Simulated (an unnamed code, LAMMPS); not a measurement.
# A vacancy of Si at several sites of glassy 72SiO2-17Al2O3-6BaO-6ZnO (mol %) (116 atoms)

Aim: make a vacancy of Si at several sites of glassy 72SiO2-17Al2O3-6BaO-6ZnO (mol %) (116 atoms), relax each, and compare their energies.

Main program and level: unnamed code; Kohn-Sham DFT, PBE, PAW (set soft_2), plane waves.

### Step 1. The starting structure

The cell holds 116 atoms: 26 Si, 12 Al, 2 Ba, 2 Zn and 74 O. Its edges and angles: a = 12.202 Å, b = 12.202 Å, c = 12.202 Å, α = 90.0°, β = 90.0°, γ = 90.0°. 116 atoms (26 Si, 12 Al, 2 Ba, 2 Zn, 74 O) placed at random at 2.42 g/cm³, melted at 4000 K for 10 ps at fixed volume with the Morse and Coulomb pair potential with partial charges (Pedone, Malavasi, Menziani, Cormack and Segre, J. Phys. Chem. B 110, 11780 (2006)). Quenched from 4000 K to 300 K at 50 K/ps and fixed volume, held 5 ps.

What the set-up can't give: The quench rate of 50 K/ps is orders of magnitude faster than experiment, which tends to freeze in extra defects. The network of bonds at the start is that of the classical potential that made the cell, and needn't be the one that DFT or experiment would give. Sampling is at Γ alone, for a cell whose shortest periodic width is 12 Å. The levels lack spin–orbit coupling, which is large for the heavy elements here.

### Step 2. Single point at the start

A single point comes first, to see the forces before anything moves.

Input file input.yaml:

```yaml
crystal:
  lattice:
    - [12.2021, 0.0, 0.0]
    - [0.0, 12.2021, 0.0]
    - [0.0, 0.0, 12.2021]
  atoms:
    - { symbol: Si, position: [0.86604, 0.04991, 0.87183] }
    - { symbol: Si, position: [0.85767, 0.49312, 0.18708] }
    - { symbol: Si, position: [0.44816, 0.4774, 0.28902] }
    - { symbol: Si, position: [0.9626, 0.30577, 0.53969] }
    - { symbol: Si, position: [0.69138, 0.0892, 0.02714] }
    - { symbol: Si, position: [0.32547, 0.88925, 0.22261] }
    - { symbol: Si, position: [0.32029, 0.46281, 0.80101] }
    - { symbol: Si, position: [0.08548, 0.99053, 0.25716] }
    - { symbol: Si, position: [0.8515, 0.07927, 0.61769] }
    - { symbol: Si, position: [0.39494, 0.78704, 0.99456] }
    - { symbol: Si, position: [0.03401, 0.83614, 0.06264] }
    - { symbol: Si, position: [0.77976, 0.74098, 0.49753] }
    - { symbol: Si, position: [0.0911, 0.84423, 0.68733] }
    - { symbol: Si, position: [0.24933, 0.03838, 0.74921] }
    - { symbol: Si, position: [0.64363, 0.92924, 0.60277] }
    - { symbol: Si, position: [0.69097, 0.66126, 0.90377] }
    - { symbol: Si, position: [0.13122, 0.6008, 0.72] }
    - { symbol: Si, position: [0.10879, 0.04212, 0.97354] }
    - { symbol: Si, position: [0.25632, 0.64655, 0.2885] }
    - { symbol: Si, position: [0.44303, 0.88005, 0.44392] }
    - { symbol: Si, position: [0.70485, 0.70128, 0.25139] }
    - { symbol: Si, position: [0.50091, 0.63018, 0.70638] }
    - { symbol: Si, position: [0.93531, 0.54728, 0.58572] }
    - { symbol: Si, position: [0.21513, 0.27851, 0.63829] }
    - { symbol: Si, position: [0.27103, 0.31926, 0.38952] }
    - { symbol: Si, position: [0.97385, 0.89606, 0.47345] }
    - { symbol: Al, position: [0.04973, 0.39375, 0.31321] }
    - { symbol: Al, position: [0.27689, 0.4254, 0.04693] }
    - { symbol: Al, position: [0.78657, 0.85557, 0.04925] }
    - { symbol: Al, position: [0.54139, 0.5982, 0.10413] }
    - { symbol: Al, position: [0.93432, 0.7376, 0.85872] }
    - { symbol: Al, position: [0.07975, 0.58453, 0.12559] }
    - { symbol: Al, position: [0.17448, 0.65407, 0.94783] }
    - { symbol: Al, position: [0.44118, 0.86856, 0.7623] }
    - { symbol: Al, position: [0.16732, 0.2186, 0.17985] }
    - { symbol: Al, position: [0.15854, 0.54155, 0.47657] }
    - { symbol: Al, position: [0.62955, 0.91488, 0.87564] }
    - { symbol: Al, position: [0.54629, 0.63954, 0.45598] }
    - { symbol: Ba, position: [0.85092, 0.1834, 0.22761] }
    - { symbol: Ba, position: [0.37921, 0.11924, 0.03069] }
    - { symbol: Zn, position: [0.63927, 0.34576, 0.12865] }
    - { symbol: Zn, position: [0.2877, 0.73234, 0.56777] }
    - { symbol: O, position: [0.44301, 0.67563, 0.04125] }
    - { symbol: O, position: [0.6018, 0.03107, 0.95958] }
    - { symbol: O, position: [0.08099, 0.33829, 0.1866] }
    - { symbol: O, position: [0.0376, 0.9378, 0.36408] }
    - { symbol: O, position: [0.42486, 0.74328, 0.69879] }
    - { symbol: O, position: [0.23613, 0.1525, 0.68647] }
    - { symbol: O, position: [0.5797, 0.68315, 0.21486] }
    - { symbol: O, position: [0.05585, 0.84561, 0.56131] }
    - { symbol: O, position: [0.98418, 0.04595, 0.93762] }
    - { symbol: O, position: [0.14362, 0.59363, 0.25263] }
    - { symbol: O, position: [0.36999, 0.98942, 0.76604] }
    - { symbol: O, position: [0.83922, 0.63807, 0.56114] }
    - { symbol: O, position: [0.76146, 0.7986, 0.18389] }
    - { symbol: O, position: [0.33966, 0.88372, 0.52613] }
    - { symbol: O, position: [0.0543, 0.11374, 0.25363] }
    - { symbol: O, position: [0.05691, 0.67246, 0.8848] }
    - { symbol: O, position: [0.27634, 0.74943, 0.94238] }
    - { symbol: O, position: [0.98698, 0.83189, 0.76151] }
    - { symbol: O, position: [0.1631, 0.72723, 0.68992] }
    - { symbol: O, position: [0.19085, 0.07234, 0.8693] }
    - { symbol: O, position: [0.27114, 0.36003, 0.74135] }
    - { symbol: O, position: [0.41967, 0.53724, 0.7442] }
    - { symbol: O, position: [0.52295, 0.52725, 0.38244] }
    - { symbol: O, position: [0.08404, 0.29306, 0.6042] }
    - { symbol: O, position: [0.28482, 0.30242, 0.09717] }
    - { symbol: O, position: [0.93437, 0.47276, 0.29128] }
    - { symbol: O, position: [0.02856, 0.56441, 0.49115] }
    - { symbol: O, position: [0.76223, 0.99431, 0.07629] }
    - { symbol: O, position: [0.47693, 0.74931, 0.44278] }
    - { symbol: O, position: [0.12474, 0.91563, 0.99124] }
    - { symbol: O, position: [0.18165, 0.42334, 0.38729] }
    - { symbol: O, position: [0.77764, 0.94012, 0.87367] }
    - { symbol: O, position: [0.72435, 0.03396, 0.60908] }
    - { symbol: O, position: [0.19246, 0.53881, 0.03918] }
    - { symbol: O, position: [0.79014, 0.38557, 0.15557] }
    - { symbol: O, position: [0.19061, 0.54094, 0.61703] }
    [... 32 atom lines left out ...]
    - { symbol: O, position: [0.21494, 0.96044, 0.22966] }
    - { symbol: O, position: [0.70777, 0.82095, 0.5772] }
    - { symbol: O, position: [0.99169, 0.31476, 0.41534] }
    - { symbol: O, position: [0.23305, 0.2255, 0.31036] }
    - { symbol: O, position: [0.67496, 0.78886, 0.95978] }
    - { symbol: O, position: [0.94639, 0.53944, 0.1025] }
kpoints:
  mp_grid: { grid: [1, 1, 1] }
hamiltonian:
  xc: pbe
scf:
  occupations: { method: fixed }
output:
  forces: true
```

On the command line:

```console
> dft run input.yaml --threads 4 --pin off --max-ram 8192MiB --backend cpu --events-out ev --progress --plain --runs-dir out
```

Numbers of over 12 decimals in the logs are rounded to 6 here.

The log of the run:

```text
Engine: dft, aarch64-unknown-linux-gnu
Pseudopotentials: kind: paw
Pseudopotential: Si, paw, valence charge 4, recommended cutoff 420 eV (normal), Si.paw
Pseudopotential: Al, paw, valence charge 3, recommended cutoff 420 eV (normal), Al.paw
Pseudopotential: Ba, paw, valence charge 10, recommended cutoff 420 eV (normal), Ba.paw
Pseudopotential: Zn, paw, valence charge 12, recommended cutoff 420 eV (normal), Zn.paw
Pseudopotential: O, paw, valence charge 6, recommended cutoff 420 eV (normal), O.paw
[... 5 lines on functional and potentials left out ...]
Crystal: 116 atoms, lattice volume = 1816.786 Å³
Basis set: ecut = 420 eV, 35513 PW (Γ), exchange–correlation on 180×180×180 points (8 copies of the dense FFT grid, shifted against one another)
Bands: 430, of which v1, the nominal top of the filled ones, is band 314 counted from 1 (313 counted from 0)
Symmetry: 1 space group operations
Space group: P1 (ITA 1), of the structure as read, at distance tolerance 1.2e-4 Å
k-points: 1
[... 11 lines on functional and potentials left out ...]
Initial density: superposition of atomic densities (neutral atoms: chi_scale 0, normalization atom), corrected by the library's trained network
Initial wavefunctions: pseudopotential atomic-orbital guess
Functional: x = pbe(κ = 0.804, μ = 0.219515), c = pbe(β = 0.066725)
SCF iter   1: F=—  HF=-83628.575820 eV  |F-HF|=—  |Δ(HF+E_count)|=         —  Δρ=2.27e-3  dr2=1.24e-1  ethr=1.77e-3  ⟨swp⟩=5.0  Hψ=1509  notcnv=0  defer=113
preconditioner: auto → Resta (q_TF=auto, 2.286 Å⁻¹)  ε∞=3.0  [insulator: Δε(μ)=2.419 eV  Ē_g=15.438 eV  n_scr=364 (ndim 8)  ℏωp=21.8 eV  f_vac=0.243  ε∞_Penn≈3.0  vacuum switching on, ρ_ref=1.7e-2 e/Å³]
SCF iter   2: F=—  HF=-83628.576323 eV  |F-HF|=—  |Δ(HF+E_count)|=   5.03e-4  Δρ=1.22e-3  dr2=2.62e-2  ethr=1.97e-5  ⟨swp⟩=3.0  Hψ=709  notcnv=0  defer=114
SCF iter   3: F=—  HF=-83628.581751 eV  |F-HF|=—  |Δ(HF+E_count)|=   5.43e-3  Δρ=5.55e-4  dr2=6.27e-3  ethr=4.17e-6  ⟨swp⟩=3.0  Hψ=582  notcnv=0  defer=95
automatic band count: iteration 3 solves 411 bands in place of 430: the levels show a gap, and the empty bands left out lie too high to hold charge; the band table lists the bands solved (type scf.n_extra_bands for more)
SCF iter   4: F=—  HF=-83628.581786 eV  |F-HF|=—  |Δ(HF+E_count)|=   3.52e-5  Δρ=1.56e-4  dr2=4.05e-4  ethr=9.99e-7  ⟨swp⟩=2.0  Hψ=580  notcnv=0  defer=95
SCF iter   5: F=—  HF=-83628.581892 eV  |F-HF|=—  |Δ(HF+E_count)|=   1.06e-4  Δρ=8.94e-5  dr2=1.13e-4  ethr=6.45e-8  ⟨swp⟩=2.0  Hψ=594  notcnv=0  defer=95
SCF iter   6: F=—  HF=-83628.581861 eV  |F-HF|=—  |Δ(HF+E_count)|=   3.10e-5  Δρ=2.33e-5  dr2=7.57e-6  ethr=1.80e-8  ⟨swp⟩=2.0  Hψ=586  notcnv=0  defer=93
SCF iter   7: F=—  HF=-83628.585382 eV  |F-HF|=—  |Δ(HF+E_count)|=   3.52e-3  Δρ=9.70e-6  dr2=1.25e-6  ethr=1.21e-9  ⟨swp⟩=2.0  Hψ=723  notcnv=0  defer=93
SCF iter   8: F=—  HF=-83628.585382 eV  |F-HF|=—  |Δ(HF+E_count)|=   3.79e-7  Δρ=3.94e-6  dr2=2.16e-7  ethr=1.98e-10  ⟨swp⟩=2.0  Hψ=628  notcnv=0  defer=93
SCF iter   9: F=-83628.585382 eV  HF=-83628.585382 eV  |F-HF|=3.67e-9  |Δ(HF+E_count)|=   9.46e-8  Δρ=1.42e-6  dr2=2.99e-8  ethr=1.59e-11  ⟨swp⟩=4.0  Hψ=1253  notcnv=0
SCF 1 converged in 9 iterations: F = -83628.585382 eV  dr2 = 2.99e-8
  greatest PAW one-centre occupation: 0.991 electrons in one spin orbital (limit 2), on the Zn atom at site 41 (counted from 0), in its partial waves of l = 2
SCF converged after 9 iterations
Free energy (F): -83628.585382 eV
Harris-Foulkes:  -83628.585382 eV  (|F-HF|=3.67e-9)
Internal energy: -83628.585382 eV  (E = F + TS)
E sigma→0 (E₀):  -83628.585382 eV
Fermi energy:    2.712371 eV
--- Per-component energies (eV) ---
  E_band       = -3252.741260
  E_kinetic    = 15263.506180
  E_local      = -62180.764724  (includes V_loc(G=0)·N_el)
  E_nonlocal   = 5654.099245
  E_hartree    = 25352.617610
  E_xc         = -8034.543535
  E_vxc        = -8974.818915  (∫ρ·V_xc dr)
  E_paw        = -44830.068834  (= ΣΔE_a)
  E_vpaw       = -3720.196092  (= ΣTr[D̂ρ^β])
  E_aug_tail   = 0.188305  (compensation charges beyond the density's cutoff)
  E_ewald      = -14853.619628
  E_smearing   = -0.000000  (= −TS)
  E_closure    = 0.000000  (closes the sum)
  Σ components = -83628.585382   (vs F -83628.585382, Δ=0.00e0)
--- Forces (eV/Å), atoms counted from 1 ---
  atom   1  Si    -2.62100642    -0.84883636     1.41723208
  atom   2  Si     0.28450064     2.37215201     1.49974575
  atom   3  Si    -0.51713680     0.39909023     0.60699214
  atom   4  Si     0.89175228     0.11811305     1.90655229
  atom   5  Si     2.32741348     2.24394822    -0.93180690
  atom   6  Si    -0.62817661    -3.31426996     1.00900235
  atom   7  Si     0.54214263     3.20513342     0.00558595
  atom   8  Si     0.04951298    -1.98573295    -2.23023924
  atom   9  Si     0.50040392    -1.86843092    -0.71178056
  atom  10  Si    -2.20489058    -2.18096273     0.86024108
  atom  11  Si     1.57994015     3.22499119    -1.14671125
  atom  12  Si     0.37682711    -0.41691570     0.68095087
  atom  13  Si    -0.05859619    -0.91399284    -0.00278480
  atom  14  Si    -0.67121162     0.92565434     1.96463847
[...]
atom 115  O      0.00602221     1.30845211     0.06814477
  atom 116  O      0.67950558     0.65087392    -1.69209992
  max |Σ_I F_I| component: 1.40e-4 eV/Å
```

Wall time 19 s (4 threads of Arm Neoverse V2, shared host); peak memory 2.4 GiB.

The column dr2 measures how far the density is from self-consistency, as an energy; F and HF (Harris–Foulkes) agree once it is small.

The r.m.s. force at the start is 1.3 eV/Å.

### Step 3. Relaxation

The atoms are relaxed in the fixed cell, aiming at the force tolerance of the input.

Input file input.yaml:

```yaml
crystal:
  lattice:
    - [12.2021, 0.0, 0.0]
    - [0.0, 12.2021, 0.0]
    - [0.0, 0.0, 12.2021]
  atoms:
    [... the 116 atom lines of step 2 ...]
kpoints:
  mp_grid: { grid: [1, 1, 1] }
hamiltonian:
  xc: pbe
scf:
  occupations: { method: fixed }
output:
  forces: true
relax:
  f_tol: 0.05
  max_steps: 120
```

The log of the run:

```text
[...]
Crystal: 116 atoms, lattice volume = 1816.786 Å³
Basis set: ecut = 420 eV, 35513 PW (Γ), exchange–correlation on 180×180×180 points (8 copies of the dense FFT grid, shifted against one another)
Bands: 430, of which v1, the nominal top of the filled ones, is band 314 counted from 1 (313 counted from 0)
Symmetry: 1 space group operations
[...]
k-points: 1
[...]
SCF iter   1: F=—  HF=-83628.575822 eV  |F-HF|=—  |Δ(HF+E_count)|=         —  Δρ=2.27e-3  dr2=1.24e-1  ethr=1.77e-3  ⟨swp⟩=5.0  Hψ=1509  notcnv=0  defer=113
[...]
SCF iter   6: F=-83628.585379 eV  HF=-83628.585379 eV  |F-HF|=1.71e-7  |Δ(HF+E_count)|=   1.19e-5  Δρ=2.34e-5  dr2=7.61e-6  ethr=9.95e-9  ⟨swp⟩=2.0  Hψ=1314  notcnv=0
SCF 1 converged in 6 iterations: F = -83628.585379 eV  dr2 = 7.61e-6
[...]
relax step   1: F+E_penalty+E_count = -83628.58537884 eV  Δ(F+E_penalty+E_count) = +0.000e0 eV  max|allowed force component| = 4.512e0 eV/Å  Δτ_max = 0.0000 Å  (6 SCF iters, dr2 threshold 6.25e-5 eV, accepted)
[... from here on, the SCF cycles and remarks between the steps are left out ...]
relax step   2: F+E_penalty+E_count = -83633.17298267 eV  Δ(F+E_penalty+E_count) = -4.588e0 eV  max|allowed force component| = 2.644e0 eV/Å  Δτ_max = 0.1949 Å  (6 SCF iters, dr2 threshold 1.00e-4 eV, accepted)
relax step   3: F+E_penalty+E_count = -83637.01679317 eV  Δ(F+E_penalty+E_count) = -3.844e0 eV  max|allowed force component| = 1.113e0 eV/Å  Δτ_max = 0.1967 Å  (7 SCF iters, dr2 threshold 1.00e-4 eV, accepted)
relax step   4: F+E_penalty+E_count = -83637.80103429 eV  Δ(F+E_penalty+E_count) = -7.842e-1 eV  max|allowed force component| = 4.774e-1 eV/Å  Δτ_max = 0.2000 Å  (7 SCF iters, dr2 threshold 1.00e-4 eV, accepted)
relax step   5: F+E_penalty+E_count = -83638.04302812 eV  Δ(F+E_penalty+E_count) = -2.420e-1 eV  max|allowed force component| = 5.218e-1 eV/Å  Δτ_max = 0.1939 Å  (6 SCF iters, dr2 threshold 4.04e-5 eV, accepted)
relax step   6: F+E_penalty+E_count = -83638.16226240 eV  Δ(F+E_penalty+E_count) = -1.192e-1 eV  max|allowed force component| = 4.508e-1 eV/Å  Δτ_max = 0.1176 Å  (6 SCF iters, dr2 threshold 5.01e-5 eV, accepted)
relax step   7: F+E_penalty+E_count = -83638.22904992 eV  Δ(F+E_penalty+E_count) = -6.679e-2 eV  max|allowed force component| = 4.350e-1 eV/Å  Δτ_max = 0.2000 Å  (6 SCF iters, dr2 threshold 1.00e-4 eV, accepted)
relax step   8: F+E_penalty+E_count = -83638.32004127 eV  Δ(F+E_penalty+E_count) = -9.099e-2 eV  max|allowed force component| = 1.057e-1 eV/Å  Δτ_max = 0.0986 Å  (5 SCF iters, dr2 threshold 1.00e-4 eV, accepted)
relax step   9: F+E_penalty+E_count = -83638.28127976 eV  Δ(F+E_penalty+E_count) = +3.876e-2 eV  max|allowed force component| = 3.012e-1 eV/Å  Δτ_max = 0.2000 Å  (10 SCF iters, rejected (line search))
relax step  10: F+E_penalty+E_count = -83638.37211550 eV  Δ(F+E_penalty+E_count) = -5.207e-2 eV  max|allowed force component| = 1.333e-1 eV/Å  Δτ_max = 0.0971 Å  (9 SCF iters, accepted)
relax step  11: F+E_penalty+E_count = -83638.39695820 eV  Δ(F+E_penalty+E_count) = -2.484e-2 eV  max|allowed force component| = 1.363e-1 eV/Å  Δτ_max = 0.1000 Å  (9 SCF iters, accepted)
relax step  12: F+E_penalty+E_count = -83638.42247120 eV  Δ(F+E_penalty+E_count) = -2.551e-2 eV  max|allowed force component| = 1.214e-1 eV/Å  Δτ_max = 0.1192 Å  (6 SCF iters, dr2 threshold 1.86e-5 eV, accepted)
relax step  13: F+E_penalty+E_count = -83638.44475813 eV  Δ(F+E_penalty+E_count) = -2.229e-2 eV  max|allowed force component| = 1.558e-1 eV/Å  Δτ_max = 0.0865 Å  (6 SCF iters, dr2 threshold 1.17e-5 eV, accepted)
relax step  14: F+E_penalty+E_count = -83638.45910567 eV  Δ(F+E_penalty+E_count) = -1.435e-2 eV  max|allowed force component| = 1.703e-1 eV/Å  Δτ_max = 0.0600 Å  (6 SCF iters, dr2 threshold 1.93e-5 eV, accepted)
relax step  15: F+E_penalty+E_count = -83638.47346565 eV  Δ(F+E_penalty+E_count) = -1.436e-2 eV  max|allowed force component| = 1.576e-1 eV/Å  Δτ_max = 0.1611 Å  (6 SCF iters, dr2 threshold 2.90e-5 eV, accepted)
relax step  16: F+E_penalty+E_count = -83638.49065219 eV  Δ(F+E_penalty+E_count) = -1.719e-2 eV  max|allowed force component| = 7.748e-2 eV/Å  Δτ_max = 0.0374 Å  (5 SCF iters, dr2 threshold 2.12e-5 eV, accepted)
relax step  17: F+E_penalty+E_count = -83638.49439852 eV  Δ(F+E_penalty+E_count) = -3.746e-3 eV  max|allowed force component| = 8.722e-2 eV/Å  Δτ_max = 0.0239 Å  (7 SCF iters, accepted)
relax step  18: F+E_penalty+E_count = -83638.50088838 eV  Δ(F+E_penalty+E_count) = -6.490e-3 eV  max|allowed force component| = 5.767e-2 eV/Å  Δτ_max = 0.0290 Å  (7 SCF iters, accepted)
relax step  19: F+E_penalty+E_count = -83638.50550534 eV  Δ(F+E_penalty+E_count) = -4.617e-3 eV  max|allowed force component| = 4.746e-2 eV/Å  Δτ_max = 0.0477 Å  (8 SCF iters, accepted)
SCF converged after 8 iterations
Free energy (F): -83638.505505 eV
[...]
Internal energy: -83638.505505 eV  (E = F + TS)
E sigma→0 (E₀):  -83638.505505 eV
Fermi energy:    2.098192 eV
[...]
--- Forces (eV/Å), atoms counted from 1 ---
  atom   1  Si    -0.00664770    -0.00353193    -0.00923878
  atom   2  Si     0.00045499    -0.02836226    -0.01768158
  atom   3  Si     0.00520771    -0.00129485     0.00438454
  atom   4  Si     0.00985595    -0.00817021    -0.00738829
  atom   5  Si    -0.02327013    -0.01078906    -0.01023815
  atom   6  Si     0.00095145    -0.01464345    -0.02366864
  atom   7  Si     0.00222924     0.01368147    -0.01972257
  atom   8  Si     0.01341170    -0.00795990    -0.01927942
  atom   9  Si    -0.01382603     0.00242707    -0.00841632
  atom  10  Si    -0.00700313     0.02321773     0.01094591
  atom  11  Si    -0.00200220    -0.00338275    -0.01544793
  atom  12  Si    -0.00377409     0.00586660     0.00373221
  atom  13  Si     0.03972797    -0.00749096    -0.01451425
  atom  14  Si     0.01338498    -0.00921777     0.00122070
[...]
atom 115  O     -0.00142710     0.00661472    -0.00519881
  atom 116  O      0.01000097     0.00448284     0.00785075
  max |Σ_I F_I| component: 1.25e-4 eV/Å
--- Relaxed structure (19 steps of the walk, 18 accepted, 0 SCFs on fresh bases) ---
  F+E_penalty+E_count = -83638.50550534 eV   max|allowed force component| = 4.746e-2 eV/Å
  atoms:
    - { symbol: Si, position: [0.851099, 0.062831, 0.868877] }
    - { symbol: Si, position: [0.856284, 0.490068, 0.193470] }
    - { symbol: Si, position: [0.457814, 0.470587, 0.288189] }
    - { symbol: Si, position: [0.964803, 0.302501, 0.553747] }
[...]
- { symbol: O, position: [0.945371, 0.540827, 0.107952] }
```

Elapsed: 4.8 min, on 4 threads; peak memory 2.4 GiB.

The relaxation converged after 19 steps, 9.92 eV below its start, with a largest force component of 0.047 eV/Å.

(Part 1 of 3 ends here.)

[Logs are printed without paths, hosts, clocks, repeated set-up lines and the standing remarks that a program may print on its own settings, such as how far it seeks lower states.]

[Hosts, paths, dates, database ids (printed as entryN), source tags and the programs' standing remarks are cut or masked in the printed files.]
